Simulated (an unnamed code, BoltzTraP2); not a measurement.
# Strain and the band edges of Ga2AsP

Wanted: volume and shear deformation potentials of Ga2AsP, with elastic constants from the same runs. The cell was relaxed beforehand at this level; its volume lies 0.5 % under that of the starting entry.

Method: DFT PBEsol, scalar-relativistic, plane waves, PAW, in the unnamed code.

**1. The structure**

Symmetry: R3m, No. 160, trigonal system. The conventional cell has a = 3.922 Å, b = 3.922 Å, c = 19.224 Å, α = 90.00°, β = 90.00°, γ = 120.00°. Nearest to Ga lie 3 P at 2.39 Å and 1 As at 2.45 Å. Nearest to Ga lie 1 P at 2.36 Å and 3 As at 2.42 Å. Nearest to P lie 4 Ga at 2.36 to 2.39 Å. As has 4 Ga at 2.42 to 2.45 Å nearest. Farther neighbours are not listed.

**2. Tight relaxation**

The runs that follow take small differences, which need a base closer to rest than an ordinary relaxation gives.

Input file input.yaml:

```yaml
crystal:
  lattice:
    - [1.9611088833, 1.1322465752, 6.4080537912]
    - [-1.9611088833, 1.1322465752, 6.4080537912]
    - [0.0, -2.2644936498, 6.408053703]
  atoms:
    - { symbol: Ga, position: [0.0024982906, 0.0024982906, 0.0024982906] }
    - { symbol: Ga, position: [0.4974280254, 0.4974280254, 0.4974280254] }
    - { symbol: P, position: [0.3748859362, 0.3748859362, 0.3748859362] }
    - { symbol: As, position: [0.8751877478, 0.8751877478, 0.8751877478] }
kpoints:
  mp_grid: { grid: [9, 9, 9] }
hamiltonian:
  xc: pbesol
scf:
  occupations: { method: fixed }
output:
  forces: true
  stress: true
  eigenvalues: true
relax:
  adjacent_minimum: "off"
  f_tol: 0.001
  max_steps: 60
  cell: { stress_tol: 0.01 }
```

Launch:

```console
$ dft run input.yaml --threads 2 --pin off --max-ram 5120MiB --backend cpu --events-out ev --progress --plain --runs-dir out
```

Numbers of over 12 decimals in the logs are rounded to 6 here.

Log:

```text
[...]
cell:  # Å, volume = 85.3760 Å³
    - [1.961064, 1.132221, 6.408572]
    - [-1.961064, 1.132221, 6.408572]
    - [0, -2.264442, 6.408572]
  atoms:
    - { symbol: Ga, position: [0.00249574, 0.00249574, 0.00249574] }
    - { symbol: Ga, position: [0.497423, 0.497423, 0.497423] }
    - { symbol: P, position: [0.374885, 0.374885, 0.374885] }
    - { symbol: As, position: [0.875196, 0.875196, 0.875196] }
[key lines of the parts left out:]
SCF converged after 6 iterations
Free energy (F): -13040.877128 eV
Fermi energy:    7.682648 eV
P = ⅓ Tr σ = 0.0010 GPa (0.010 kbar)
```

Elapsed: 21 s, on 2 threads of Intel Xeon Platinum 8488C (Sapphire Rapids), shared host; peak memory 0.55 GiB.

Little changed from the start: no atom moved by 0.005 Å and no cell edge by 0.1 %.

Numbers from this step:

```
free energy                         : -13040.8771 eV
pressure                            : 9.75e-4 GPa
energy per atom                     : -3260.2193 eV
volume per atom                     : 21.34 Å³
VBM k                               : 0, 0, 0
CBM k                               : 0, 0, 0
gap on the ground-state mesh        : 0.9554 eV
direct gap on the ground-state mesh : 0.9554 eV
```

**3. Effective masses**

Central differences along 13 directions give the curvature at each extremum. Two step lengths are used, which the caption names.

Input file input.yaml:

```yaml
crystal:
  lattice:
    - [1.961064327, 1.1322208506, 6.4085722417]
    - [-1.961064327, 1.1322208506, 6.4085722417]
    - [0.0, -2.2644422006, 6.4085721535]
  atoms:
    - { symbol: Ga, position: [0.002495738, 0.002495738, 0.002495738] }
    - { symbol: Ga, position: [0.4974230338, 0.4974230338, 0.4974230338] }
    - { symbol: P, position: [0.3748854151, 0.3748854151, 0.3748854151] }
    - { symbol: As, position: [0.8751958131, 0.8751958131, 0.8751958131] }
kpoints:
  mp_grid: { grid: [9, 9, 9] }
hamiltonian:
  xc: pbesol
scf:
  occupations: { method: gaussian, width: 0.01 }
  n_extra_bands: 10
output:
  eigenvalues: true
  eigenstates:
    kpoints:
      - [0.0, 0.0, 0.0]
      - [0.002496905, -0.002496905, 0.0]
      - [0.001441588, 0.001441588, -0.002883177]
      - [0.008159648, 0.008159648, 0.008159647]
      - [0.002784935, -0.000746221, -0.002038714]
      - [0.000746221, -0.002784935, 0.002038714]
      - [0.00753532, 0.004004164, 0.005769742]
      - [-0.004004164, -0.00753532, -0.005769742]
      [... 151 more points cut here ...]
checkpoint:
  read: start.run
  write: ck
  compress: false
  write_wavefunctions: false
  write_every: 100000
```

Log:

```text
Warning: checkpoint.read: basis.xc_grid differs: saved 2, current 1 (points along each axis for each point of the dense box; where the key is left out runs that use forces, runs that use the stress, dielectric runs by a finite field, finite-displacement phonons, runs of phonons.displacement_patterns under a GGA or a meta-GGA, phonons by method: dfpt, dielectric runs by the response, runs on support functions, runs on [...]
[...]
--- Band table (eV; the first three rows and the last of 85) ---
  k-point 0: bands = [... 19 lower, 6.3689, 7.5697, 7.6826, 7.6826, 8.6381, 8.8831, 11.2951, 11.2951, ... 6 higher]
  k-point 1: bands = [... 19 lower, 6.1961, 6.3137, 7.3149, 7.3440, 9.5485, 9.8397, 11.1232, 11.7655, ... 6 higher]
  k-point 2: bands = [... 19 lower, 4.5859, 5.8299, 6.6368, 6.6957, 9.9879, 10.4042, 11.0905, 12.5528, ... 6 higher]
  k-point 84: bands = [... 19 lower, 5.6920, 6.2946, 6.4811, 7.1414, 9.8314, 10.4341, 11.3883, 12.1273, ... 6 higher]
[key lines of the parts left out:]
SCF converged after 3 iterations
Free energy (F): -13040.877125 eV
Fermi energy:    8.160392 eV
```

Wall time 16 s (2 threads); peak memory 0.55 GiB.

Numbers from this step:

```yaml
gap: 0.9554 eV
least_direct_gap_at_the_extrema: 0.9554 eV
```

Principal masses from central differences at 0.008 and 0.03 1/Å; none where several bands meet, where no mass tensor could be fitted or where the gap at the point is too small for a parabola. Band extrema:

| band | point | k1 | k2 | k3 | valleys in the zone | degeneracy | E - E_VBM (eV) | direct gap there (eV) | m1 (m_e) | m2 (m_e) | m3 (m_e) | DOS mass of one valley (m_e) | conductivity mass (m_e) | non-parabolicity (1/eV) |
| --- | --- | --- | --- | --- | --- | --- | --- | --- | --- | --- | --- | --- | --- | --- |
| conduction | Γ | 0 | 0 | 0 | 1 | 1 | 0.9554 | 0.9554 | 0.0753 | 0.0753 | 0.0878 | 0.0793 | 0.0791 | 1.8 |
| conduction | F | 0 | -0.5 | -0.5 | 3 | 1 | 1.114 | 2.306 | 0.121 | 0.125 | 1.26 | 0.268 | 0.177 | - |
| valence | Γ | 0 | 0 | 0 | 1 | 2 | 0 | 0.9554 | - | - | - | - | - | - |

The refined gap is 0.955 eV, within a few meV of the value on the ground-state mesh.

**4. Strained cell: uniform, +0.5 %**

Uniform scaling of the cell gives the volume potentials and the stiffness against it.

The cell differs from the one that the last finished run ended in (a 6.797 → 6.831 Å, b 6.797 → 6.831 Å, c 6.797 → 6.831 Å).

Input file input.yaml:

```yaml
crystal:
  lattice:
    - [1.9708696486, 1.1378819549, 6.4406151029]
    - [-1.9708696486, 1.1378819549, 6.4406151029]
    - [0.0, -2.2757644116, 6.4406150143]
  atoms:
    - { symbol: Ga, position: [0.002495738, 0.002495738, 0.002495738] }
    - { symbol: Ga, position: [0.4974230338, 0.4974230338, 0.4974230338] }
    - { symbol: P, position: [0.3748854151, 0.3748854151, 0.3748854151] }
    - { symbol: As, position: [0.8751958131, 0.8751958131, 0.8751958131] }
kpoints:
  mp_grid: { grid: [6, 6, 6] }
hamiltonian:
  xc: pbesol
scf:
  occupations: { method: gaussian, width: 0.01 }
  n_extra_bands: 8
output:
  forces: true
  stress: true
  eigenvalues: true
  eigenstates:
    kpoints:
      - [0.0, 0.0, 0.0]
      - [0.0, 0.5, 0.5]
      - [0.5, 0.0, 0.5]
      - [0.5, 0.5, 0.0]
      - [0.0, 0.0, 0.0]
  write_potential: true
  volumetric_format: npy
relax:
  adjacent_minimum: "off"
  f_tol: 0.002
  max_steps: 30
```

Log:

```text
[...]
--- Relaxed structure (2 steps of the walk, 2 accepted, 0 SCFs on fresh bases) ---
  F+E_penalty+E_count = -13040.85229493 eV   max|allowed force component| = 1.490e-3 eV/Å
  atoms:
    - { symbol: Ga, position: [0.00246593, 0.00246593, 0.00246593] }
    - { symbol: Ga, position: [0.497463, 0.497463, 0.497463] }
    - { symbol: P, position: [0.374933, 0.374933, 0.374933] }
    - { symbol: As, position: [0.875138, 0.875138, 0.875138] }
[key lines of the parts left out:]
SCF converged after 5 iterations
Free energy (F): -13040.852295 eV
Fermi energy:    7.915452 eV
P = ⅓ Tr σ = -1.1084 GPa (-11.084 kbar)
```

Elapsed: 6.3 s, on 2 threads; peak memory 0.46 GiB.

Hardly anything moved in the relaxation; the energy changed by under 0.2 meV an atom.

From the run's Fermi level; bands 1 to 23 are filled. Levels at the listed points:

| k1 | k2 | k3 | band 21 (eV) | band 22 (eV) | band 23 (eV) | band 24 (eV) | band 25 (eV) | band 26 (eV) |
| --- | --- | --- | --- | --- | --- | --- | --- | --- |
| 0 | 0 | 0 | -0.5369 | -0.4265 | -0.4265 | 0.4265 | 0.7179 | 3.189 |
| 0 | 0.5 | 0.5 | -3.187 | -1.634 | -1.596 | 0.6506 | 0.929 | 1.171 |
| 0.5 | 0 | 0.5 | -3.187 | -1.634 | -1.596 | 0.6506 | 0.929 | 1.171 |
| 0.5 | 0.5 | 0 | -3.187 | -1.634 | -1.596 | 0.6506 | 0.929 | 1.171 |
| 0 | 0 | 0 | -0.5369 | -0.4265 | -0.4265 | 0.4265 | 0.7179 | 3.189 |

The pressure is -1.11 GPa.

**5. Strained cell: uniform, -0.5 %**

The same strain reversed: the difference of the two runs gives the linear term.

The cell differs from the one that the last finished run ended in (a 6.831 → 6.763 Å, b 6.831 → 6.763 Å, c 6.831 → 6.763 Å).

Edit input.yaml of step 4 so:

```diff
@@ -2,5 +2,5 @@
   lattice:
-    - [1.9708696486, 1.1378819549, 6.4406151029]
-    - [-1.9708696486, 1.1378819549, 6.4406151029]
-    - [0.0, -2.2757644116, 6.4406150143]
+    - [1.9512590053, 1.1265597464, 6.3765293805]
+    - [-1.9512590053, 1.1265597464, 6.3765293805]
+    - [0.0, -2.2531199896, 6.3765292927]
   atoms:
```

Log:

```text
[...]
Crystal: 4 atoms, lattice volume = 84.102 Å³
Basis set: ecut = 420 eV, 1701 PW (Γ), FFT grids on a1−a2, a2, −a2+a3, exchange–correlation on 54×96×54 points (8 copies of the dense FFT grid, shifted against one another)
Bands: 31, of which v1, the nominal top of the filled ones, is band 23 counted from 1 (22 counted from 0)
Symmetry: 6 space group operations
[...]
--- Relaxed structure (3 steps of the walk, 3 accepted, 0 SCFs on fresh bases) ---
  F+E_penalty+E_count = -13040.85210676 eV   max|allowed force component| = 6.269e-4 eV/Å
  atoms:
    - { symbol: Ga, position: [0.00251188, 0.00251188, 0.00251188] }
    - { symbol: Ga, position: [0.497414, 0.497414, 0.497414] }
    - { symbol: P, position: [0.374839, 0.374839, 0.374839] }
    - { symbol: As, position: [0.875235, 0.875235, 0.875235] }
[key lines of the parts left out:]
SCF converged after 3 iterations
Free energy (F): -13040.852107 eV
Fermi energy:    8.412915 eV
P = ⅓ Tr σ = 1.1965 GPa (11.965 kbar)
```

Run time: 8.5 s. Hardware: 2 threads; peak memory 0.46 GiB; 17 s of CPU time.

No atom moved by 0.005 Å in the relaxation.

From the run's Fermi level; bands 1 to 23 are filled. Levels at the listed points:

| k1 | k2 | k3 | band 21 (eV) | band 22 (eV) | band 23 (eV) | band 24 (eV) | band 25 (eV) | band 26 (eV) |
| --- | --- | --- | --- | --- | --- | --- | --- | --- |
| 0 | 0 | 0 | -0.6396 | -0.5241 | -0.5241 | 0.5241 | 0.7351 | 3.08 |
| 0 | 0.5 | 0.5 | -3.394 | -1.781 | -1.741 | 0.6221 | 0.7672 | 1.058 |
| 0.5 | 0 | 0.5 | -3.394 | -1.781 | -1.741 | 0.6221 | 0.7672 | 1.058 |
| 0.5 | 0.5 | 0 | -3.394 | -1.781 | -1.741 | 0.6221 | 0.7672 | 1.058 |
| 0 | 0 | 0 | -0.6396 | -0.5241 | -0.5241 | 0.5241 | 0.7351 | 3.08 |

The pressure is 1.20 GPa.

**6. Strained cell: along x, +0.5 %**

A stretch along x gives the potentials and stresses for that axis.

Edit input.yaml of step 5 so:

```diff
@@ -2,5 +2,5 @@
   lattice:
-    - [1.9512590053, 1.1265597464, 6.3765293805]
-    - [-1.9512590053, 1.1265597464, 6.3765293805]
-    - [0.0, -2.2531199896, 6.3765292927]
+    - [1.9708696486, 1.1322208506, 6.4085722417]
+    - [-1.9708696486, 1.1322208506, 6.4085722417]
+    - [0.0, -2.2644422006, 6.4085721535]
   atoms:
```

Log:

```text
[...]
Crystal: 4 atoms, lattice volume = 85.803 Å³
Basis set: ecut = 420 eV, 1701 PW (Γ), FFT grids on a1−a2, a2, −a2+a3, exchange–correlation on 54×96×54 points (8 copies of the dense FFT grid, shifted against one another)
Bands: 31, of which v1, the nominal top of the filled ones, is band 23 counted from 1 (22 counted from 0)
Symmetry: 2 space group operations
[...]
--- Relaxed structure (4 steps of the walk, 4 accepted, 0 SCFs on fresh bases) ---
  F+E_penalty+E_count = -13040.85596873 eV   max|allowed force component| = 3.963e-4 eV/Å
  atoms:
    - { symbol: Ga, position: [0.00231207, 0.00231207, 0.00298385] }
    - { symbol: Ga, position: [0.497277, 0.497277, 0.497963] }
    - { symbol: P, position: [0.375022, 0.375022, 0.374479] }
    - { symbol: As, position: [0.875389, 0.875389, 0.874574] }
[key lines of the parts left out:]
SCF converged after 4 iterations
Free energy (F): -13040.855969 eV
Fermi energy:    8.083165 eV
P = ⅓ Tr σ = -0.3765 GPa (-3.765 kbar)
```

Wall time 21 s (2 threads); peak memory 0.52 GiB.

No atom moved by 0.005 Å in the relaxation.

From the run's Fermi level; bands 1 to 23 are filled. Levels at the listed points:

| k1 | k2 | k3 | band 21 (eV) | band 22 (eV) | band 23 (eV) | band 24 (eV) | band 25 (eV) | band 26 (eV) |
| --- | --- | --- | --- | --- | --- | --- | --- | --- |
| 0 | 0 | 0 | -0.5622 | -0.4883 | -0.452 | 0.452 | 0.698 | 3.123 |
| 0 | 0.5 | 0.5 | -3.253 | -1.675 | -1.634 | 0.6608 | 0.8773 | 1.139 |
| 0.5 | 0 | 0.5 | -3.253 | -1.675 | -1.634 | 0.6608 | 0.8773 | 1.139 |
| 0.5 | 0.5 | 0 | -3.241 | -1.681 | -1.679 | 0.6168 | 0.8499 | 1.123 |
| 0 | 0 | 0 | -0.5622 | -0.4883 | -0.452 | 0.452 | 0.698 | 3.123 |

**7. Strained cell: along x, -0.5 %**

The opposite sign, so that central differences cancel the even orders.

Edit input.yaml of step 6 so:

```diff
@@ -2,4 +2,4 @@
   lattice:
-    - [1.9708696486, 1.1322208506, 6.4085722417]
-    - [-1.9708696486, 1.1322208506, 6.4085722417]
+    - [1.9512590053, 1.1322208506, 6.4085722417]
+    - [-1.9512590053, 1.1322208506, 6.4085722417]
     - [0.0, -2.2644422006, 6.4085721535]
```

Log:

```text
[...]
Crystal: 4 atoms, lattice volume = 84.949 Å³
Basis set: ecut = 420 eV, 1701 PW (Γ), FFT grids on a1−a2, a2, −a2+a3, exchange–correlation on 54×96×54 points (8 copies of the dense FFT grid, shifted against one another)
Bands: 31, of which v1, the nominal top of the filled ones, is band 23 counted from 1 (22 counted from 0)
Symmetry: 2 space group operations
[...]
--- Relaxed structure (4 steps of the walk, 4 accepted, 0 SCFs on fresh bases) ---
  F+E_penalty+E_count = -13040.85563084 eV   max|allowed force component| = 1.011e-3 eV/Å
  atoms:
    - { symbol: Ga, position: [0.00269017, 0.00269017, 0.00195708] }
    - { symbol: Ga, position: [0.497589, 0.497589, 0.496921] }
    - { symbol: P, position: [0.374737, 0.374737, 0.375293] }
    - { symbol: As, position: [0.874984, 0.874984, 0.875829] }
[key lines of the parts left out:]
SCF converged after 2 iterations
Free energy (F): -13040.855631 eV
Fermi energy:    8.263358 eV
P = ⅓ Tr σ = 0.3909 GPa (3.909 kbar)
```

It took 21 s on 2 threads; peak memory 0.52 GiB.

Hardly anything moved in the relaxation; the energy changed by under 0.2 meV an atom.

From the run's Fermi level; bands 1 to 23 are filled. Levels at the listed points:

| k1 | k2 | k3 | band 21 (eV) | band 22 (eV) | band 23 (eV) | band 24 (eV) | band 25 (eV) | band 26 (eV) |
| --- | --- | --- | --- | --- | --- | --- | --- | --- |
| 0 | 0 | 0 | -0.6366 | -0.5206 | -0.4825 | 0.4825 | 0.724 | 3.088 |
| 0 | 0.5 | 0.5 | -3.348 | -1.76 | -1.723 | 0.5916 | 0.7973 | 1.068 |
| 0.5 | 0 | 0.5 | -3.348 | -1.76 | -1.723 | 0.5916 | 0.7973 | 1.068 |
| 0.5 | 0.5 | 0 | -3.325 | -1.756 | -1.678 | 0.6321 | 0.8182 | 1.095 |
| 0 | 0 | 0 | -0.6366 | -0.5206 | -0.4825 | 0.4825 | 0.724 | 3.088 |

**8. Strained cell: along z, +0.5 %**

A stretch along z gives the potentials and stresses for that axis.

The cell differs from the one that the last finished run ended in (a 6.794 → 6.827 Å, b 6.794 → 6.827 Å, c 6.797 → 6.827 Å).

Edit input.yaml of step 7 so:

```diff
@@ -2,5 +2,5 @@
   lattice:
-    - [1.9512590053, 1.1322208506, 6.4085722417]
-    - [-1.9512590053, 1.1322208506, 6.4085722417]
-    - [0.0, -2.2644422006, 6.4085721535]
+    - [1.961064327, 1.1322208506, 6.4406151029]
+    - [-1.961064327, 1.1322208506, 6.4406151029]
+    - [0.0, -2.2644422006, 6.4406150143]
   atoms:
```

Log:

```text
[...]
Crystal: 4 atoms, lattice volume = 85.803 Å³
Basis set: ecut = 420 eV, 1701 PW (Γ), FFT grids on a1−a2, a2, −a2+a3, exchange–correlation on 54×96×54 points (8 copies of the dense FFT grid, shifted against one another)
Bands: 31, of which v1, the nominal top of the filled ones, is band 23 counted from 1 (22 counted from 0)
Symmetry: 6 space group operations
[...]
--- Relaxed structure (4 steps of the walk, 4 accepted, 0 SCFs on fresh bases) ---
  F+E_penalty+E_count = -13040.85545234 eV   max|allowed force component| = 1.832e-3 eV/Å
  atoms:
    - { symbol: Ga, position: [0.00238111, 0.00238111, 0.00238111] }
    - { symbol: Ga, position: [0.497322, 0.497322, 0.497322] }
    - { symbol: P, position: [0.375015, 0.375015, 0.375015] }
    - { symbol: As, position: [0.875281, 0.875281, 0.875281] }
[key lines of the parts left out:]
SCF converged after 2 iterations
Free energy (F): -13040.855452 eV
Fermi energy:    8.092726 eV
P = ⅓ Tr σ = -0.3767 GPa (-3.767 kbar)
```

Wall time 9.9 s (2 threads); peak memory 0.46 GiB; 19 s of CPU time.

[end of part 1 of 2]

[Launcher and loader lines and one remark on files are left out of these logs.]

[Logs are printed without paths, hosts, clocks, repeated set-up lines and the standing remarks that a program may print on its own settings, such as how far it seeks lower states.]

[Hosts, paths, dates, database ids (printed as entryN), source tags and the programs' standing remarks are cut or masked in the printed files.]
